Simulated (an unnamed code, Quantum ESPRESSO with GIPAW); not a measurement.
## Solid-state NMR of NbPO5 by GIPAW

Wanted: NMR shieldings and quadrupolar couplings for each site of NbPO5.

Main program and level: Quantum ESPRESSO with GIPAW 8.0dev (patched build); DFT, PBEsol, plane-wave PAW (pslibrary 1.0.0 recipes), scalar-relativistic, GIPAW; a patched development version of the program.

## (1) The starting structure

It takes space group P4/nmm (No. 129, tetragonal). The conventional cell has a = 6.404 Å, b = 6.404 Å, c = 4.120 Å, α = 90.00°, β = 90.00°, γ = 90.00°. Nearest to Nb lie 5 O at 1.77 to 1.97 Å. Nearest to P lie 4 O at 1.54 Å. Nearest to O lie 1 P at 1.54 Å and 1 Nb at 1.97 Å. Nearest to O lie 1 Nb at 1.77 Å. Farther neighbours and most contacts between anions are not listed.

The cell is an entry of the Crystallography Open Database; it need not be the form that is stable at ambient conditions.

This structure had its atoms relaxed beforehand (DFT, PBEsol, plane-wave PAW (pslibrary 1.0.0 recipes), Quantum ESPRESSO with GIPAW), starting from the database entry, since shieldings follow bond lengths closely.

## (2) Self-consistent run

The shielding is a linear response of the occupied states, which this run provides. It is converged far beyond what an energy needs, since the response uses the wavefunctions themselves. No empty states are asked for: the response is solved without them. The mesh has a spacing of 0.26 Å⁻¹ at most. The PAW files were made with ld1.x from the pslibrary 1.0.0 recipes, with GIPAW reconstruction switched on.

Contents of scf.in:

```
&control
  calculation = 'scf'
  prefix = 'x'
  outdir = './tmp/'
  pseudo_dir = './'
/
&system
  ibrav = 0
  nat = 14
  ntyp = 3
  ecutwfc = 55
  ecutrho = 330
  nbnd = 48
/
&electrons
  conv_thr = 1.0d-10
  mixing_beta = 0.7
  electron_maxstep = 100
/
ATOMIC_SPECIES
  Nb 92.906 Nb.pbesol-spn-kjpaw_psl.1.0.0-gipaw.UPF
  P 30.974 P.pbesol-n-kjpaw_psl.1.0.0-gipaw.UPF
  O 15.999 O.pbesol-n-kjpaw_psl.1.0.0-gipaw.UPF
CELL_PARAMETERS angstrom
  6.40430000 0.00000000 0.00000000
  0.00000000 6.40430000 0.00000000
  0.00000000 0.00000000 4.11960000
ATOMIC_POSITIONS crystal
  Nb 0.00000000 0.50000000 0.21413395
  Nb 0.50000000 0.00000000 0.78586605
  P 0.00000000 0.00000000 0.50000000
  P 0.50000000 0.50000000 0.50000000
  O 0.19483498 0.00000000 0.71732666
  O 0.50000000 0.69483498 0.71732666
  O 0.80516502 -0.00000000 0.71732666
  O 0.50000000 0.30516502 0.71732666
  O 0.69483498 0.50000000 0.28267334
  O 0.00000000 0.80516502 0.28267334
  O 0.30516502 0.50000000 0.28267334
  O -0.00000000 0.19483498 0.28267334
  O 0.00000000 0.50000000 0.78451934
  O 0.50000000 0.00000000 0.21548066
K_POINTS automatic
  4 4 6 1 1 1
```

The run is started by

```sh
mpirun -np 4 pw.x -nk 4 -in scf.in > scf.out
```

Output:

```text
[...]
as large as its charge; the limit is 4.5
     Functions over the limit replaced by smooth ones with the moment of the charge, as mend_augmentation asks: 1
     This moves results (see INPUT_PW). Waves and levels in the save fit builds from 8.0dev_s219 on
     using ibrav=0 with symmetry is DISCOURAGED, use correct ibrav instead

     bravais-lattice index     =            0
     lattice parameter (alat)  =      12.1024  a.u.
     unit-cell volume          =    1140.2366 (a.u.)^3
     number of atoms/cell      =           14
     number of atomic types    =            3
     number of electrons       =        96.00
     number of Kohn-Sham states=           48
     kinetic-energy cutoff     =      55.0000  Ry
     charge density cutoff     =     330.0000  Ry
     scf convergence threshold =      1.0E-10
     mixing beta               =       0.7000
     number of iterations used =            8  plain     mixing
     Exchange-correlation= SLA-PW-PSX-PSC
                           (   1   4  10   8   0   0   0)
[...]
Nb               13.00    92.90600     Nb( 1.00)
     P                 5.00    30.97400     P ( 1.00)
     O                 6.00    15.99900     O ( 1.00)

     16 Sym. Ops., with inversion, found ( 8 have fractional translation)
[...]
number of k points=     9
[...]
Dense  grid:   115453 G-vectors     FFT dimensions: (  72,  72,  45)

     Smooth grid:    62909 G-vectors     FFT dimensions: (  60,  60,  40)

     Check: negative core charge=   -0.000005

     Initial potential from superposition of free atoms

     starting charge      95.9973, renormalised to      96.0000
     Starting wfcs are   74 randomized atomic wfcs

     Self-consistent Calculation

     iteration #  1     ecut=    55.00 Ry     beta= 0.70
     Davidson diagonalization with overlap
     ethr =  1.00E-02,  avg # of iterations =  2.0

     total energy              =   -1178.14961583 Ry
     estimated scf accuracy    <       4.99157573 Ry

     iteration #  2     ecut=    55.00 Ry     beta= 0.70
     Davidson diagonalization with overlap
     ethr =  5.20E-03,  avg # of iterations = 11.7

     total energy              =   -1180.37114916 Ry
     estimated scf accuracy    <       6.02109354 Ry

     iteration #  3     ecut=    55.00 Ry     beta= 0.70
     Davidson diagonalization with overlap
     ethr =  5.20E-03,  avg # of iterations =  2.8

     total energy              =   -1180.09454587 Ry
     estimated scf accuracy    <       1.42136887 Ry

[...]
c_bands: 5 eigenvalues not converged on the other pools
[...]
total energy              =   -1181.50615705 Ry
[...]
iteration # 60     ecut=    55.00 Ry     beta= 0.70
     Davidson diagonalization with overlap
     ethr =  1.31E-13,  avg # of iterations = 11.8

     total energy              =   -1181.50615705 Ry
     estimated scf accuracy    <          2.0E-10 Ry

     iteration # 61     ecut=    55.00 Ry     beta= 0.70
     Davidson diagonalization with overlap
     ethr =  1.31E-13,  avg # of iterations =  5.7

     End of self-consistent calculation
     [one-electron energies left out]

!    total energy              =   -1181.50615705 Ry
     total all-electron energy =    -18139.050306 Ry
     estimated scf accuracy    <          2.9E-11 Ry

     The total energy is the sum of the following terms:
     one-electron contribution =    -216.80901600 Ry
     hartree contribution      =     160.78844068 Ry
     xc contribution           =    -119.85405622 Ry
     ewald contribution        =    -402.88295301 Ry
     one-center paw contrib.   =    -602.74857250 Ry

     convergence has been achieved in  61 iterations
[...]
JOB DONE.
```

The job ended after 4.7 min (4 MPI ranks of Arm Neoverse V1, shared host; peak memory 1 GiB).

It converged in 61 cycles to an estimated accuracy of 3e-11 Ry, on 9 irreducible k-points.

## (3) Magnetic response

The job finds the current that a weak uniform field induces (applied as a long wave, q_gipaw) and the field that this current makes at each nucleus. On atoms with p or d valence electrons much of the paramagnetic part arises close to the nucleus, where the PAW partial waves rebuild the true states. pawproj makes the reconstruction use the PAW data sets' own projectors.

Contents of nmr.in:

```
&inputgipaw
  job = 'nmr'
  prefix = 'x'
  tmp_dir = './tmp/'
  restart_mode = 'from_scratch'
  verbosity = 'low'
  q_gipaw = 0.01
  spline_ps = .true.
  conv_threshold = 1.0d-11
  use_nmr_macroscopic_shape = .false.
  pawproj(1) = .true.
  pawproj(2) = .true.
  pawproj(3) = .true.
/
```

The run is started by

```sh
mpirun -np 4 gipaw.x -in nmr.in > nmr.out
```

Output:

```text
[banner, memory and clock lines left out]
[a note of our patched build left out]

     Parallelizing q-star over 1 images

     IMPORTANT: XC functional enforced from input :
     Exchange-correlation= PBESOL
                           (   1   4  10   8   0   0   0)
     Any further DFT definition will be discarded
     Please, verify this is what you really want

     In Nb.pbesol-spn-kjpaw_psl.1.0.0-gipaw.UPF the largest augmentation function (projectors 6 and 6, L = 0) is 183.7 times
     as large as its charge; the limit is 4.5
     Functions over the limit replaced by smooth ones with the moment of the charge, as in the saved run: 1

     Check: negative core charge=   -0.000005
[...]
projs nearly linearly dependent: l=0  n1,n2= 1, 2  s=  0.99591813
[...]
alpha_pv=    108.8079 eV

     spline_ps is .false., expect some extrapolation errors

     q-space interpolation up to    66.00 Rydberg

     GIPAW job: nmr
     NMR macroscopic correction: no
[...]
Computing the magnetic susceptibility     isolve=0    ethr=  0.1000E-10
     Starting from scratch
     k-point #    1 of     9      pool #  1    cpu time:       2.0
[...]
End of magnetic susceptibility calculation

     f-sum rule (1st term):
           -94.8969          0.0000          0.0000
             0.0000        -94.8969          0.0000
             0.0000          0.0000        -94.7576

     f-sum rule (2nd term):
            -1.6237          0.0000          0.0000
             0.0000         -1.6237          0.0000
             0.0000          0.0000         -1.7244

     f-sum rule (should be   -96.5182):
           -96.5206          0.0000          0.0000
             0.0000        -96.5206          0.0000
             0.0000          0.0000        -96.4820

[... susceptibilities left out ...]
     Contributions to the NMR chemical shifts: -------------------------------

     Macroscopic shape contribution in ppm:                    0.00
             0.0000          0.0000          0.0000
             0.0000          0.0000          0.0000
             0.0000          0.0000          0.0000

     Core contribution in ppm:

     Atom  1  Nb  pos: (  0.000000  0.500000  0.137743)  core sigma:        3780.76
     Atom  2  Nb  pos: (  0.500000  0.000000  0.505513)  core sigma:        3780.76
     Atom  3  P   pos: (  0.000000  0.000000  0.321628)  core sigma:         907.87
     Atom  4  P   pos: (  0.500000  0.500000  0.321628)  core sigma:         907.87
     Atom  5  O   pos: (  0.194835  0.000000  0.461424)  core sigma:         270.50
     Atom  6  O   pos: (  0.500000  0.694835  0.461424)  core sigma:         270.50
     Atom  7  O   pos: (  0.805165  0.000000  0.461424)  core sigma:         270.50
     Atom  8  O   pos: (  0.500000  0.305165  0.461424)  core sigma:         270.50
     Atom  9  O   pos: (  0.694835  0.500000  0.181831)  core sigma:         270.50
     Atom 10  O   pos: (  0.000000  0.805165  0.181831)  core sigma:         270.50
     Atom 11  O   pos: (  0.305165  0.500000  0.181831)  core sigma:         270.50
     Atom 12  O   pos: (  0.000000  0.194835  0.181831)  core sigma:         270.50
     Atom 13  O   pos: (  0.000000  0.500000  0.504646)  core sigma:         270.50
     Atom 14  O   pos: (  0.500000  0.000000  0.138609)  core sigma:         270.50

     Bare contribution in ppm:

     Atom  1  Nb  pos: (  0.000000  0.500000  0.137743)  bare sigma:        -123.76
[...]
Atom  2  Nb  pos: (  0.500000  0.000000  0.505513)  bare sigma:        -123.76
[...]
Atom  3  P   pos: (  0.000000  0.000000  0.321628)  bare sigma:         -38.54
[...]
Atom  4  P   pos: (  0.500000  0.500000  0.321628)  bare sigma:         -38.54
[...]
Atom  5  O   pos: (  0.194835  0.000000  0.461424)  bare sigma:           9.40
[...]
Atom  6  O   pos: (  0.500000  0.694835  0.461424)  bare sigma:           9.40
[...]
Atom  7  O   pos: (  0.805165  0.000000  0.461424)  bare sigma:           9.40
[...]
Atom  8  O   pos: (  0.500000  0.305165  0.461424)  bare sigma:           9.40
[...]
Atom  9  O   pos: (  0.694835  0.500000  0.181831)  bare sigma:           9.40
[...]
Atom 10  O   pos: (  0.000000  0.805165  0.181831)  bare sigma:           9.40
[...]
Atom 11  O   pos: (  0.305165  0.500000  0.181831)  bare sigma:           9.40
[...]
Atom 12  O   pos: (  0.000000  0.194835  0.181831)  bare sigma:           9.40
[...]
Atom 13  O   pos: (  0.000000  0.500000  0.504646)  bare sigma:        -122.74
[...]
Atom 14  O   pos: (  0.500000  0.000000  0.138609)  bare sigma:        -122.74
[...]
Diamagnetic contribution in ppm:

     Atom  1  Nb  pos: (  0.000000  0.500000  0.137743)  dia sigma:         -16.13
[...]
Atom  2  Nb  pos: (  0.500000  0.000000  0.505513)  dia sigma:         -16.13
[...]
Atom  3  P   pos: (  0.000000  0.000000  0.321628)  dia sigma:          -1.95
[...]
Atom  9  O   pos: (  0.694835  0.500000  0.181831)  para sigma:         -48.26
[...]
Atom 10  O   pos: (  0.000000  0.805165  0.181831)  para sigma:         -48.26
[...]
Atom 11  O   pos: (  0.305165  0.500000  0.181831)  para sigma:         -48.26
[...]
Atom 12  O   pos: (  0.000000  0.194835  0.181831)  para sigma:         -48.26
[...]
Atom 13  O   pos: (  0.000000  0.500000  0.504646)  para sigma:        -343.41
[...]
Atom 14  O   pos: (  0.500000  0.000000  0.138609)  para sigma:        -343.41
[...]
Paramagnetic US occ-occ contribution in ppm:

     Atom  1  Nb  pos: (  0.000000  0.500000  0.137743)  para_oo sigma:         -18.43
[...]
Atom  2  Nb  pos: (  0.500000  0.000000  0.505513)  para_oo sigma:         -18.43
[...]
Atom  3  P   pos: (  0.000000  0.000000  0.321628)  para_oo sigma:          -5.17
[...]
Atom  4  P   pos: (  0.500000  0.500000  0.321628)  para_oo sigma:          -5.17
[...]
Atom  5  O   pos: (  0.194835  0.000000  0.461424)  para_oo sigma:          -2.31
[...]
Atom  6  O   pos: (  0.500000  0.694835  0.461424)  para_oo sigma:          -2.31
[...]
Atom  7  O   pos: (  0.805165  0.000000  0.461424)  para_oo sigma:          -2.31
[...]
Atom  8  O   pos: (  0.500000  0.305165  0.461424)  para_oo sigma:          -2.31
[...]
Atom  9  O   pos: (  0.694835  0.500000  0.181831)  para_oo sigma:          -2.31
[...]
Atom 10  O   pos: (  0.000000  0.805165  0.181831)  para_oo sigma:          -2.31
[...]
Atom 11  O   pos: (  0.305165  0.500000  0.181831)  para_oo sigma:          -2.31
[...]
Atom 12  O   pos: (  0.000000  0.194835  0.181831)  para_oo sigma:          -2.31
[...]
Atom 13  O   pos: (  0.000000  0.500000  0.504646)  para_oo sigma:           1.65
[...]
Atom 14  O   pos: (  0.500000  0.000000  0.138609)  para_oo sigma:           1.65
[...]
Paramagnetic US L_R Q_R contribution in ppm:

     Atom  1  Nb  pos: (  0.000000  0.500000  0.137743)  para_lq sigma:        1048.11
[...]
Atom  2  Nb  pos: (  0.500000  0.000000  0.505513)  para_lq sigma:        1048.11
[...]
Atom  3  P   pos: (  0.000000  0.000000  0.321628)  para_lq sigma:          22.96
[...]
Atom  4  P   pos: (  0.500000  0.500000  0.321628)  para_lq sigma:          22.96
[...]
Atom  5  O   pos: (  0.194835  0.000000  0.461424)  para_lq sigma:        -207.75
[...]
Atom  6  O   pos: (  0.500000  0.694835  0.461424)  para_lq sigma:        -207.75
[...]
Atom  7  O   pos: (  0.805165  0.000000  0.461424)  para_lq sigma:        -207.75
[...]
Atom  8  O   pos: (  0.500000  0.305165  0.461424)  para_lq sigma:        -207.75
[...]
Atom  9  O   pos: (  0.694835  0.500000  0.181831)  para_lq sigma:        -207.75
[...]
Atom 10  O   pos: (  0.000000  0.805165  0.181831)  para_lq sigma:        -207.75
[...]
Atom 11  O   pos: (  0.305165  0.500000  0.181831)  para_lq sigma:        -207.75
[...]
Atom 12  O   pos: (  0.000000  0.194835  0.181831)  para_lq sigma:        -207.75
[...]
Atom 13  O   pos: (  0.000000  0.500000  0.504646)  para_lq sigma:        -225.87
[...]
Atom 14  O   pos: (  0.500000  0.000000  0.138609)  para_lq sigma:        -225.87
[...]
Total NMR chemical shifts in ppm: ---------------------------------------
     (adopting the Simpson convention for anisotropy and asymmetry)-----------

     Atom  1  Nb  pos: (  0.000000  0.500000  0.137743)  Total sigma:         677.59
           389.7671         -0.0000         -0.0000
             0.0000        389.7671          0.0000
             0.0000          0.0000       1253.2403

     Nb      1    anisotropy:    863.47    eta:    0.0000
[...]
Atom  2  Nb  pos: (  0.500000  0.000000  0.505513)  Total sigma:         677.59
[... its tensor is left out ...]
     Atom  3  P   pos: (  0.000000  0.000000  0.321628)  Total sigma:         304.36
           302.4027          0.0000          0.0000
             0.0000        302.4027          0.0000
             0.0000         -0.0000        308.2848

     P       3    anisotropy:      5.88    eta:    0.0000
[...]
Atom  4  P   pos: (  0.500000  0.500000  0.321628)  Total sigma:         304.36
[... its tensor is left out ...]
     Atom  5  O   pos: (  0.194835  0.000000  0.461424)  Total sigma:          39.67
           123.8339         -0.0000         50.2696
             0.0000         44.5942          0.0000
             8.9485         -0.0000        -49.4283

     O       5    anisotropy:   -141.02    eta:    0.8952
[...]
Atom  6  O   pos: (  0.500000  0.694835  0.461424)  Total sigma:          39.67
[... its tensor is left out ...]
     Atom  7  O   pos: (  0.805165  0.000000  0.461424)  Total sigma:          39.67
[... its tensor is left out ...]
     Atom  8  O   pos: (  0.500000  0.305165  0.461424)  Total sigma:          39.67
[... its tensor is left out ...]
     Atom  9  O   pos: (  0.694835  0.500000  0.181831)  Total sigma:          39.67
[... its tensor is left out ...]
     Atom 10  O   pos: (  0.000000  0.805165  0.181831)  Total sigma:          39.67
[... its tensor is left out ...]
     Atom 11  O   pos: (  0.305165  0.500000  0.181831)  Total sigma:          39.67
[... its tensor is left out ...]
     Atom 12  O   pos: (  0.000000  0.194835  0.181831)  Total sigma:          39.67
[... its tensor is left out ...]
     Atom 13  O   pos: (  0.000000  0.500000  0.504646)  Total sigma:        -402.72
          -690.2662         -0.0000          0.0000
             0.0000       -690.2662          0.0000
            -0.0000         -0.0000        172.3596

     O      13    anisotropy:    862.63    eta:    0.0000
[...]
Atom 14  O   pos: (  0.500000  0.000000  0.138609)  Total sigma:        -402.72
[... its tensor is left out ...]
```

Run time: 17 min. Hardware: 4 MPI ranks; peak memory 0.57 GiB; 69 min of CPU time.

The f-sum rule is met to 0.036 of 96.5 (0.04 %). Converged shieldings require that this miss be small, but a small miss does not prove them. This build smooths some augmentation functions of the files as it reads them, which, it says, moves results; by how much was not measured here.

From the symmetric part of each tensor, with principal values σ11 ≤ σ22 ≤ σ33: σ_iso is their mean, the span is σ33 − σ11 and the skew 3(σ_iso − σ22)/span. (gipaw.x prints an anisotropy in another convention.)

```
site  atom no.  atoms in cell  σ_iso (ppm)  span (ppm)   skew
  Nb         1              2          678         863   1.00
   P         3              2        304.4         5.9   1.00
O(1)         5              8         39.7       183.1  -0.08
O(2)        13              2       -402.7       862.6   1.00
```

The macroscopic shape term is switched off. For a spherical sample the valence susceptibility of this run would add about 5 ppm to every site, a rough estimate, since the susceptibility converges slowly and lacks part of the PAW terms. Differences within the crystal don't depend on it, but shieldings of different compounds can't be compared to better than a few ppm without it.

An axis of order three or more runs through Nb, P and O(2), so two principal values coincide and the skew is ±1. In this run the largest span among the lighter atoms is that of O(2) (site symmetry 4mm), with principal values -690.3, -690.3 and 172.4 ppm. On O(2) the most shielded direction lies along its short bond to Nb: a field along the bond can't mix the bonding orbital with those across it, so the paramagnetic term is smallest there.

[end of part 1 of 2]

[Banner, clock, file and message-heading lines were taken out of the pw.x and gipaw.x logs.]

[Logs are printed without paths, hosts, clocks, repeated set-up lines and the standing remarks that a program may print on its own settings, such as how far it seeks lower states.]

[Hosts, paths, dates, database ids (printed as entryN), source tags and the programs' standing remarks are cut or masked in the printed files.]

[Where no reference line passes its bar on scatter, no shift is given, so a measured shift of this compound may stand uncompared.]
